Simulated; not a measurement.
## TiNi (Pm-3m): a soft mode frozen in

Aim: this structure of TiNi (Pm-3m) is to be tested for unstable modes, and one is followed downhill.

Main program and level: unnamed code; DFT PBEsol, scalar-relativistic, plane waves, PAW.

## (1) The starting structure

Symmetry: Pm-3m, No. 221, cubic system. The conventional cell has a = 2.970 Å, b = 2.970 Å, c = 2.970 Å, α = 90.00°, β = 90.00°, γ = 90.00°. Nearest to Ti lie 8 Ni at 2.57 Å. Ni has 8 Ti at 2.57 Å nearest. Farther neighbours are not listed.

## (2) Response at finite wavevector

The cell comes from relaxations at this level that are not shown. Stability and thermal properties need the whole zone. Linear response on a 4×4×4 q mesh gives force constants as far as a supercell of that size would.

Contents of input.yaml:

```yaml
crystal:
  lattice:
    - [2.9696097514, 0.0, 0.0]
    - [0.0, 2.9696097514, 0.0]
    - [0.0, 0.0, 2.9696097514]
  atoms:
    - { symbol: Ti, position: [0.5, 0.5, 0.5] }
    - { symbol: Ni, position: [0.0, 0.0, 0.0] }
kpoints:
  mp_grid: { grid: [12, 12, 12] }
hamiltonian:
  xc: pbesol
scf:
  occupations: { method: methfessel_paxton, width: 0.15 }
output:
  eigenvalues: true
phonons:
  method: dfpt
  qmesh: [4, 4, 4]
  temperatures: { t_max: 1000, t_step: 50 }
  qpath:
    path:
      - [[0.0, 0.0, 0.0], [0.0, 0.5, 0.0], [0.5, 0.5, 0.0], [0.0, 0.0, 0.0], [0.5, 0.5, 0.5], [0.0, 0.5, 0.0]]
      - [[0.5, 0.5, 0.5], [0.5, 0.5, 0.0]]
    npoints: 10
```

The run is started by

```
> dft run input.yaml --threads 4 --pin off --max-ram 7168MiB --backend cpu --events-out ev --progress --plain --runs-dir out
```

Numbers of over 12 decimals in the logs are rounded to 6 here.

Output:

```text
Engine: dft, aarch64-unknown-linux-gnu
Pseudopotentials: kind: paw
Pseudopotential: Ti, paw, valence charge 12, recommended cutoff 420 eV (normal), Ti.paw
Pseudopotential: Ni, paw, valence charge 18, recommended cutoff 420 eV (normal), Ni.paw
Functional definition: PBEsol
  exchange = pbesol_x
  correlation = pbesol_c
Crystal: 2 atoms, lattice volume = 26.188 Å³
Basis set: ecut = 420 eV, 485 PW (Γ), exchange–correlation on 40×40×40 points (8 copies of the dense FFT grid, shifted against one another)
Bands: 19, of which v1, the nominal top of the filled ones, is band 15 counted from 1 (14 counted from 0)
Symmetry: 48 space group operations
k-points: 84 of 1728
Non-local potential: Ti, projectors of the file, l = 0: 3, l = 1: 2, l = 2: 3, l = 3: 1
Non-local potential: Ni, projectors of the file, l = 0: 3, l = 1: 2, l = 2: 3, l = 3: 1
PAW form: soft (Blöchl's): semilocal exchange-correlation on the pseudo side does not see the compensation charge
PAW frozen core: Ti, regenerated for the run's functional, and the local potential with it (the file was generated under x = pbe(κ = 0.804, μ = 0.219515), c = pbe(β = 0.066725))
PAW frozen core: Ni, regenerated for the run's functional, and the local potential with it (the file was generated under x = pbe(κ = 0.804, μ = 0.219515), c = pbe(β = 0.066725))
PAW one-centre angular grid: Ti, 590 points (default); XC on 64 Gauss nodes
PAW one-centre angular grid: Ni, 590 points (default); XC on 64 Gauss nodes
Initial density: superposition of atomic densities (neutral atoms: chi_scale 0, normalization atom), corrected by the library's trained network
Initial wavefunctions: pseudopotential atomic-orbital guess
Functional: x = pbesol(κ = 0.804, μ = 0.123457), c = pbesol(β = 0.046)
SCF iter   1: F=—  HF=-8279.616040 eV  |F-HF|=—  |Δ(HF+E_count)|=         —  Δρ=2.95e-2  dr2=1.51e-1  ethr=1.77e-3  ⟨swp⟩=4.1  Hψ=5869  notcnv=0
preconditioner: auto → none  [metal: Δε(μ)=0.014 eV  Ē_g=4.147 eV  σ=0.150 eV  W_gap=0.08  n_scr=6 (ndim 8)  ℏωp=27.2 eV  f_vac=0.000  D(μ)=3.31/eV (n_scr^D=56)  sad-step TF]
SCF iter   2: F=—  HF=-8279.602520 eV  |F-HF|=—  |Δ(HF+E_count)|=   1.35e-2  S|Δr|=    0.00e0  Δρ=9.01e-3  dr2=1.67e-2  ethr=5.04e-4  ⟨swp⟩=2.0  Hψ=2534  notcnv=0
SCF iter   3: F=—  HF=-8279.600988 eV  |F-HF|=—  |Δ(HF+E_count)|=   1.53e-3  S|Δr|=    0.00e0  Δρ=1.82e-3  dr2=6.65e-4  ethr=5.56e-5  ⟨swp⟩=1.0  Hψ=1597  notcnv=0
SCF iter   4: F=—  HF=-8279.600934 eV  |F-HF|=—  |Δ(HF+E_count)|=   5.45e-5  S|Δr|=    0.00e0  Δρ=1.82e-4  dr2=2.55e-6  ethr=2.22e-6  ⟨swp⟩=1.6  Hψ=1806  notcnv=0
SCF iter   5: F=—  HF=-8279.600941 eV  |F-HF|=—  |Δ(HF+E_count)|=   7.66e-6  S|Δr|=    0.00e0  Δρ=2.77e-5  dr2=9.54e-8  ethr=8.49e-9  ⟨swp⟩=2.1  Hψ=2869  notcnv=0
SCF iter   6: F=—  HF=-8279.600941 eV  |F-HF|=—  |Δ(HF+E_count)|=   1.75e-8  S|Δr|=    0.00e0  Δρ=1.13e-5  dr2=2.10e-8  ethr=3.18e-10  ⟨swp⟩=2.0  Hψ=2849  notcnv=0
SCF iter   7: F=—  HF=-8279.600941 eV  |F-HF|=—  |Δ(HF+E_count)|=   4.04e-9  S|Δr|=    0.00e0  Δρ=7.52e-7  dr2=1.26e-10  ethr=7.01e-11  ⟨swp⟩=2.0  Hψ=2128  notcnv=0
SCF iter   8: F=-8279.600941 eV  HF=-8279.600941 eV  |F-HF|=1.82e-12  |Δ(HF+E_count)|=  7.28e-12  S|Δr|=    0.00e0  Δρ=9.71e-8  dr2=1.89e-12  ethr=1.00e-12  ⟨swp⟩=5.4  Hψ=7049  notcnv=0
SCF 1 converged in 8 iterations: F = -8279.600941 eV  dr2 = 1.89e-12
  greatest PAW one-centre occupation: 1.001 electrons in one spin orbital (limit 2), on the Ni atom at site 1 (counted from 0), in its partial waves of l = 1
Initial density: read from a saved state, or passed on in memory by an earlier SCF of this step, an earlier step, the calling program or the single point that the run made first
iter 1 solved again at ethr=1.20e-9 eV; its pass at ethr=3.10e-3 eV (dr2=3.61e-7 eV) is discarded
SCF iter   1: F=—  HF=-8279.600941 eV  |F-HF|=—  |Δ(HF+E_count)|=         —  Δρ=3.76e-7  dr2=3.14e-11  ethr=1.20e-9  ⟨swp⟩=4.1  Hψ=12170  notcnv=0
preconditioner: auto → none  [metal: Δε(μ)=0.011 eV  Ē_g=4.170 eV  σ=0.150 eV  W_gap=0.06  n_scr=6 (ndim 8)  ℏωp=27.2 eV  f_vac=0.000  D(μ)=3.47/eV (n_scr^D=56)]
SCF iter   2: F=—  HF=-8279.600941 eV  |F-HF|=—  |Δ(HF+E_count)|=   2.80e-8  S|Δr|=    0.00e0  Δρ=3.67e-7  dr2=2.69e-11  ethr=1.00e-12  ⟨swp⟩=2.5  Hψ=2735  notcnv=0
SCF iter   3: F=-8279.600941 eV  HF=-8279.600941 eV  |F-HF|=1.27e-11  |Δ(HF+E_count)|=    0.00e0  S|Δr|=    0.00e0  Δρ=2.12e-7  dr2=9.86e-12  ethr=1.00e-12  ⟨swp⟩=1.8  Hψ=3874  notcnv=0
SCF 2 converged in 3 iterations: F = -8279.600941 eV  dr2 = 9.86e-12
phonons: the bands overlap, so this run is a metal and interpolates without the dipole-dipole term. If the crystal is really an insulator or semiconductor, its LO-TO splitting is missing
NSCF: frozen V_eff on 84 k-points
NSCF: frozen V_eff on 196 k-points
DFPT response loops at q = (0, 0, 0) (fractional): preconditioner auto → Kerker (q_TF=auto, 2.791 Å⁻¹) (partly filled bands, converged f_vac=0.000); β = 1.00, the filter's whole step (`scf.mixing.beta` (0.50) is not read by the response loops under this deck's `scf.mixing.preconditioner`; to damp them name `kerker` or `kerker_dos`, under which they read `scf.mixing.beta`, and type it under 1.00, their step now; both keys bind the ground state too); Broyden in place of MSR1
NSCF: frozen V_eff on 1176 k-points
DFPT response loops at q = (0, 0, 0.25) (fractional): mixed as the last ones told, above
NSCF: frozen V_eff on 686 k-points
DFPT response loops at q = (0, 0, -0.5) (fractional): mixed as the last ones told, above
NSCF: frozen V_eff on 2016 k-points
DFPT response loops at q = (0, 0.25, 0.25) (fractional): mixed as the last ones told, above
NSCF: frozen V_eff on 1176 k-points
DFPT response loops at q = (0, 0.25, -0.5) (fractional): mixed as the last ones told, above
NSCF: frozen V_eff on 686 k-points
DFPT response loops at q = (0, -0.5, -0.5) (fractional): mixed as the last ones told, above
NSCF: frozen V_eff on 1872 k-points
DFPT response loops at q = (0.25, 0.25, 0.25) (fractional): mixed as the last ones told, above
NSCF: frozen V_eff on 2016 k-points
DFPT response loops at q = (0.25, 0.25, -0.5) (fractional): mixed as the last ones told, above
NSCF: frozen V_eff on 1176 k-points
DFPT response loops at q = (0.25, -0.5, -0.5) (fractional): mixed as the last ones told, above
NSCF: frozen V_eff on 392 k-points
DFPT response loops at q = (-0.5, -0.5, -0.5) (fractional): mixed as the last ones told, above
SCF converged after 8 iterations
Stability not checked: this state was not tested for a lower state beside it, because cold or Methfessel-Paxton smearing, or corrected tetrahedra, fill the levels in a way that the test cannot read (fill_not_monotonic; see scf.lower_state_search)
Free energy (F): -8279.600941 eV
Harris-Foulkes:  -8279.600941 eV  (|F-HF|=1.82e-12)
Internal energy: -8279.596574 eV  (E = F + TS)
E sigma→0 (E₀):  -8279.599850 eV
Entropy (-TS):   -0.004367 eV (-2.184 meV/atom)
Fermi energy:    16.723694 eV
--- Per-component energies (eV) ---
  E_band       = -437.681260
  E_kinetic    = 557.321316
  E_local      = -4530.926704  (includes V_loc(G=0)·N_el)
  E_nonlocal   = 642.820910
  E_hartree    = 1908.563986
  E_xc         = -182.564775
  E_vxc        = -232.674105  (∫ρ·V_xc dr)
  E_paw        = -2615.826451  (= ΣΔE_a)
  E_vpaw       = -691.351294  (= ΣTr[D̂ρ^β])
  E_aug_tail   = 0.000554  (compensation charges beyond the density's cutoff)
  E_ewald      = -4059.322083
  E_core_change = 0.336673  (= ΣΔE_core)
  E_smearing   = -0.004367  (= −TS)
  E_closure    = 0.000000  (closes the sum)
  Σ components = -8279.600941   (vs F -8279.600941, Δ=0.00e0)
--- Band table (eV; the first three rows and the last of 84) ---
  k-point 0: bands = [... 11 lower, 14.6610, 14.6610, 14.6610, 17.1747, 17.1747, 19.4041, 19.4041, 19.4041]
  k-point 1: bands = [... 11 lower, 14.6512, 14.6512, 14.6806, 17.1149, 17.1981, 19.2135, 19.2135, 19.3804]
  k-point 2: bands = [... 11 lower, 14.6261, 14.6261, 14.7353, 16.9412, 17.2369, 18.7561, 18.7561, 19.3144]
  k-point 83: bands = [... 11 lower, 14.4703, 14.4703, 14.4703, 15.4177, 15.4177, 19.9565, 19.9565, 22.9456]
--- Phonons (Γ-DFPT): 2 representative perturbations + reference (Σ response iterations 7) ---
  ASR residual: 9.372e-5 → 0.000e0 eV/Å²; symmetrization residual: 4.774e-6 eV/Å²
  ASR residual per site (eV/Å²): 3.13e-5 9.37e-5
  Γ frequencies (cm⁻¹): 0.00 0.00 0.00 214.90 214.90 214.90
--- Phonons (arbitrary-q DFPT): 10 irreducible q on the 4×4×4 mesh ---
  q = [0.0000, 0.0000, 0.0000] (star 1, of the zone-centre solve; hermiticity 2.13e-6, symmetrization 3.12e-12): 0.00 0.00 0.00 214.90 214.90 214.90
  q = [0.0000, 0.0000, 0.2500] (star 6, 4 solved perturbations in 1848 linear systems a pass and spin channel, the states on 588 of 1728 k-point pairs; hermiticity 2.35e-6, symmetrization 8.89e-13): 67.75 67.75 105.37 199.41 199.41 213.18
  q = [0.0000, 0.0000, -0.5000] (star 3, 4 solved perturbations in 1078 linear systems a pass and spin channel, the states on 343 of 1728 k-point pairs; hermiticity 1.13e-6, symmetrization 5.64e-7): 93.44 132.76 132.76 164.11 164.11 289.77
  q = [0.0000, 0.2500, 0.2500] (star 12, 4 solved perturbations in 3108 linear systems a pass and spin channel, the states on 1008 of 1728 k-point pairs; hermiticity 1.11e-6, symmetrization 5.74e-13): -31.94 80.80 94.02 181.02 212.84 221.05
  q = [0.0000, 0.2500, -0.5000] (star 12, 6 solved perturbations on 588 of 1728 k-point pairs; hermiticity 7.80e-7, symmetrization 2.60e-7): -55.82 59.13 124.57 156.52 220.98 281.63
  q = [0.0000, -0.5000, -0.5000] (star 3, 4 solved perturbations in 1078 linear systems a pass and spin channel, the states on 343 of 1728 k-point pairs; hermiticity 9.81e-8, symmetrization 8.17e-12): -93.07 -93.07 110.27 151.28 268.69 268.69
  q = [0.2500, 0.2500, 0.2500] (star 8, 2 solved perturbations on 936 of 1728 k-point pairs; hermiticity 1.46e-6, symmetrization 1.75e-12): -59.82 53.41 53.41 211.52 211.52 217.50
  q = [0.2500, 0.2500, -0.5000] (star 12, 4 solved perturbations in 3108 linear systems a pass and spin channel, the states on 1008 of 1728 k-point pairs; hermiticity 8.10e-7, symmetrization 9.60e-8): -76.85 50.85 106.09 193.59 210.45 273.56
  q = [0.2500, -0.5000, -0.5000] (star 6, 4 solved perturbations in 1848 linear systems a pass and spin channel, the states on 588 of 1728 k-point pairs; hermiticity 1.11e-6, symmetrization 6.08e-8): -39.37 -39.37 94.89 182.80 266.81 266.81
  q = [-0.5000, -0.5000, -0.5000] (star 1, 2 solved perturbations on 196 of 1728 k-point pairs; hermiticity 3.77e-9, symmetrization 1.89e-9): 54.19 54.19 54.19 262.31 262.31 262.31
  sum rule: each row above includes the acoustic sum rule's correction from the zone centre's row sums; it moved no ω² by more than (0.66 cm⁻¹)²
  mesh force constants: q→R imaginary residual 2.25e-18; ASR residual 9.372e-5 → 0.000e0 eV/Å²; symmetrization residual 5.329e-15 eV/Å²
  interpolated dispersion: 62 rows × 6 modes
  density of states and harmonic sums: on the 24×24×24 q-mesh, interpolated from the force constants of a 4×4×4 supercell (no non-analytic term)
  largest difference from the sums on the solved wave vectors: F 2.64e-2 eV, S 2.86e-5 and C_V 3.86e-6 eV/K
  zero-point energy: 0.050545 eV/cell   skipped modes (ω ≤ 0): 438, of them read as no rigid motion or as one in doubt: 435 (9.897e-1 modes/cell left out, lowest -93.07 cm⁻¹)   left out of the sums: 1.65e-1 of the cell's modes: C_V's classical limit lies that fraction below 3 k_B per atom; for a crystal, a wire or a layer, F and S can be off by more, and a phonons.interpolated_qmesh denser along its periods is the remedy for the sampling
```

It took 3.5 min on 4 threads of Arm Neoverse V2, shared host; peak memory 1.6 GiB; 13 min of CPU time.

This run has no spin polarisation, although Ni can carry a moment.

Numbers from this step:

```yaml
volume_per_atom: 13.09 Å³
gap_on_the_k_mesh: 0 eV
sum_rule_residual_before_enforcement: 9.37e-5 eV/Å²
lowest_frequency_on_the_path: -93.07 cm⁻¹
point_group: m-3m
highest_frequency_on_the_path_or_at_a_solved_wavevector: 289.8 cm⁻¹
highest_optical_mode_at_the_zone_centre_no_lo_to_term: 214.9 cm⁻¹
lowest_optical_zone_centre_mode: 214.9 cm⁻¹
lowest_mode_on_the_q_mesh_acoustic_modes_at_gamma_apart: -93.07 cm⁻¹
```

Frequencies (cm⁻¹) solved at each irreducible wavevector; negative means imaginary. Frequencies by wavevector, by row:

```
q in reciprocal lattice units  star  mode 1  mode 2  mode 3  mode 4  mode 5  mode 6
                        0 0 0     1       0       0       0   214.9   214.9   214.9
                     0 0 0.25     6    67.8    67.8   105.4   199.4   199.4   213.2
                     0 0 -0.5     3    93.4   132.8   132.8   164.1   164.1   289.8
                  0 0.25 0.25    12   -31.9    80.8      94     181   212.8   221.1
                  0 0.25 -0.5    12   -55.8    59.1   124.6   156.5     221   281.6
                  0 -0.5 -0.5     3   -93.1   -93.1   110.3   151.3   268.7   268.7
               0.25 0.25 0.25     8   -59.8    53.4    53.4   211.5   211.5   217.5
               0.25 0.25 -0.5    12   -76.8    50.9   106.1   193.6   210.4   273.6
               0.25 -0.5 -0.5     6   -39.4   -39.4    94.9   182.8   266.8   266.8
               -0.5 -0.5 -0.5     1    54.2    54.2    54.2   262.3   262.3   262.3
```

Interpolated from a 4×4×4 q mesh. The phonon branches at the labelled points (cm⁻¹):

```
    point  branch 1  branch 2  branch 3  branch 4  branch 5  branch 6
        Γ         0         0         0       215       215       215
  halfway        68        68       105       199       199       213
        X        93       133       133       164       164       290
  halfway       -56        59       125       156       221       282
        M       -93       -93       110       151       269       269
  halfway       -32        81        94       181       213       221
        Γ         0         0         0       215       215       215
  halfway       -60        53        53       212       212       218
        R        54        54        54       262       262       262
  halfway       -77        51       106       194       210       274
        X        93       133       133       164       164       290
jump to R        54        54        54       262       262       262
  halfway       -39       -39        95       183       267       267
        M       -93       -93       110       151       269       269
```

The phonon branches as a text plot (rows in cm⁻¹):

```
    282 |      *******                               *****
    266 |             ****                   ********     *******
    250 |     *      *    *                 *    *        *
    234 |    *      *      **            ***      *        *
    218 |** *                ********   ***        **
    202 | ***      *           **  * ***             **     *
    186 |    **   *          ***    *               ** *     *
    170 |      ***         **        **               ****
    154 |         *********                                   ***
    138 |       **                                      **
    122 |      * *****   **          **              ****
    106 |   ***   *   ***  ** **    *               *  *      ***
     90 |    * *** *         *                    **  *  *  **
     74 |  **                ** *                *   *  *  *
     58 | *                    *   *   **********   *     *
     43 |  *      *             **     *     *   ***   *   *
     27 |**                **
     11 |*                       *   **     *               *
     -5 |                        ****
    -21 |           *          **
    -37 |          *       ****                   *          *
    -53 |                 *             *  *          *
    -69 |           **   *               **        ***        *
    -85 |            ****                                      **
         Γ      X      M          Γ            R        X|R     M
```

Symmetry leaves 10 wavevectors to solve. The lowest mode among them, the acoustic zeros apart, lies at q = (0, -0.5, -0.5) and is imaginary, 93.1i cm⁻¹, so the energy falls along it.

## (3) The mode frozen in, largest atomic shift 0 Å

The mode followed lies at q = (0.25, 0.25, -0.5) with frequency 76.8i cm⁻¹, one of the unstable modes though not the softest. At small amplitude the distorted cell has space group no. 63 by a symmetry search on the positions. The undistorted cell that holds it gives the zero of energy on the same k mesh.

System of this step: TiNi. The structure is cubic, space group Pm-3m (No. 221). Conventional cell: a = 2.970 Å, b = 2.970 Å, c = 2.970 Å, α = 90.00°, β = 90.00°, γ = 90.00°. Nearest to Ti lie 8 Ni at 2.57 Å. Nearest to Ni lie 8 Ti at 2.57 Å. Farther neighbours are not listed.

Contents of input.yaml:

```yaml
crystal:
  lattice:
    - [-2.9696097514, 2.9696097514, 0.0]
    - [-2.9696097514, -2.9696097514, -2.9696097514]
    - [-2.9696097514, -2.9696097514, 2.9696097514]
  atoms:
    - { symbol: Ti, position: [0.5, 0.25, 0.75] }
    - { symbol: Ti, position: [0.0, 0.0, 0.5] }
    - { symbol: Ti, position: [0.5, 0.75, 0.25] }
    - { symbol: Ti, position: [0.0, 0.5, 0.0] }
    - { symbol: Ni, position: [0.0, 0.0, 0.0] }
    - { symbol: Ni, position: [0.5, 0.75, 0.75] }
    - { symbol: Ni, position: [0.0, 0.5, 0.5] }
    - { symbol: Ni, position: [0.5, 0.25, 0.25] }
kpoints:
  mp_grid: { grid: [8, 8, 8] }
hamiltonian:
  xc: pbesol
scf:
  occupations: { method: methfessel_paxton, width: 0.15 }
output:
  forces: true
  stress: true
  eigenvalues: true
```

Output:

```text
[...]
Crystal: 8 atoms, lattice volume = 104.751 Å³
Basis set: ecut = 420 eV, 2045 PW (Γ), exchange–correlation on 60×72×72 points (8 copies of the dense FFT grid, shifted against one another)
Bands: 72, of which v1, the nominal top of the filled ones, is band 60 counted from 1 (59 counted from 0)
Symmetry: 32 space group operations
[...]
k-points: 105 of 512
[...]
k-point 0: bands = [... 56 lower, 15.7759, 15.9572, 16.7227, 16.7227, 17.1680, 17.1685, 17.1694, 17.1701, ... 8 higher]
  k-point 1: bands = [... 56 lower, 16.0398, 16.1096, 16.5782, 16.8735, 16.9097, 16.9657, 17.1380, 17.1740, ... 8 higher]
  k-point 2: bands = [... 56 lower, 16.3448, 16.4752, 16.4845, 16.5661, 16.6465, 17.0410, 17.0590, 17.1865, ... 8 higher]
  k-point 104: bands = [... 56 lower, 15.7757, 15.7757, 15.9208, 15.9208, 16.0995, 16.0995, 16.7221, 16.7221, ... 8 higher]
[key lines of the parts left out:]
SCF converged after 7 iterations
Free energy (F): -33118.422135 eV
Fermi energy:    16.707323 eV
P = ⅓ Tr σ = 0.0780 GPa (0.780 kbar)
```

The job ended after 13 s (4 threads; peak memory 0.88 GiB).

This step gave:

```
pressure                         : 0.07799 GPa
energy from the undistorted cell : 0 meV/atom
```

The run ends at a pressure of 0.08 GPa.

(Part 1 of 3 ends here.)

[Logs are printed without paths, hosts, clocks, repeated set-up lines and the standing remarks that a program may print on its own settings, such as how far it seeks lower states.]

[Hosts, paths, dates, database ids (printed as entryN), source tags and the programs' standing remarks are cut or masked in the printed files.]
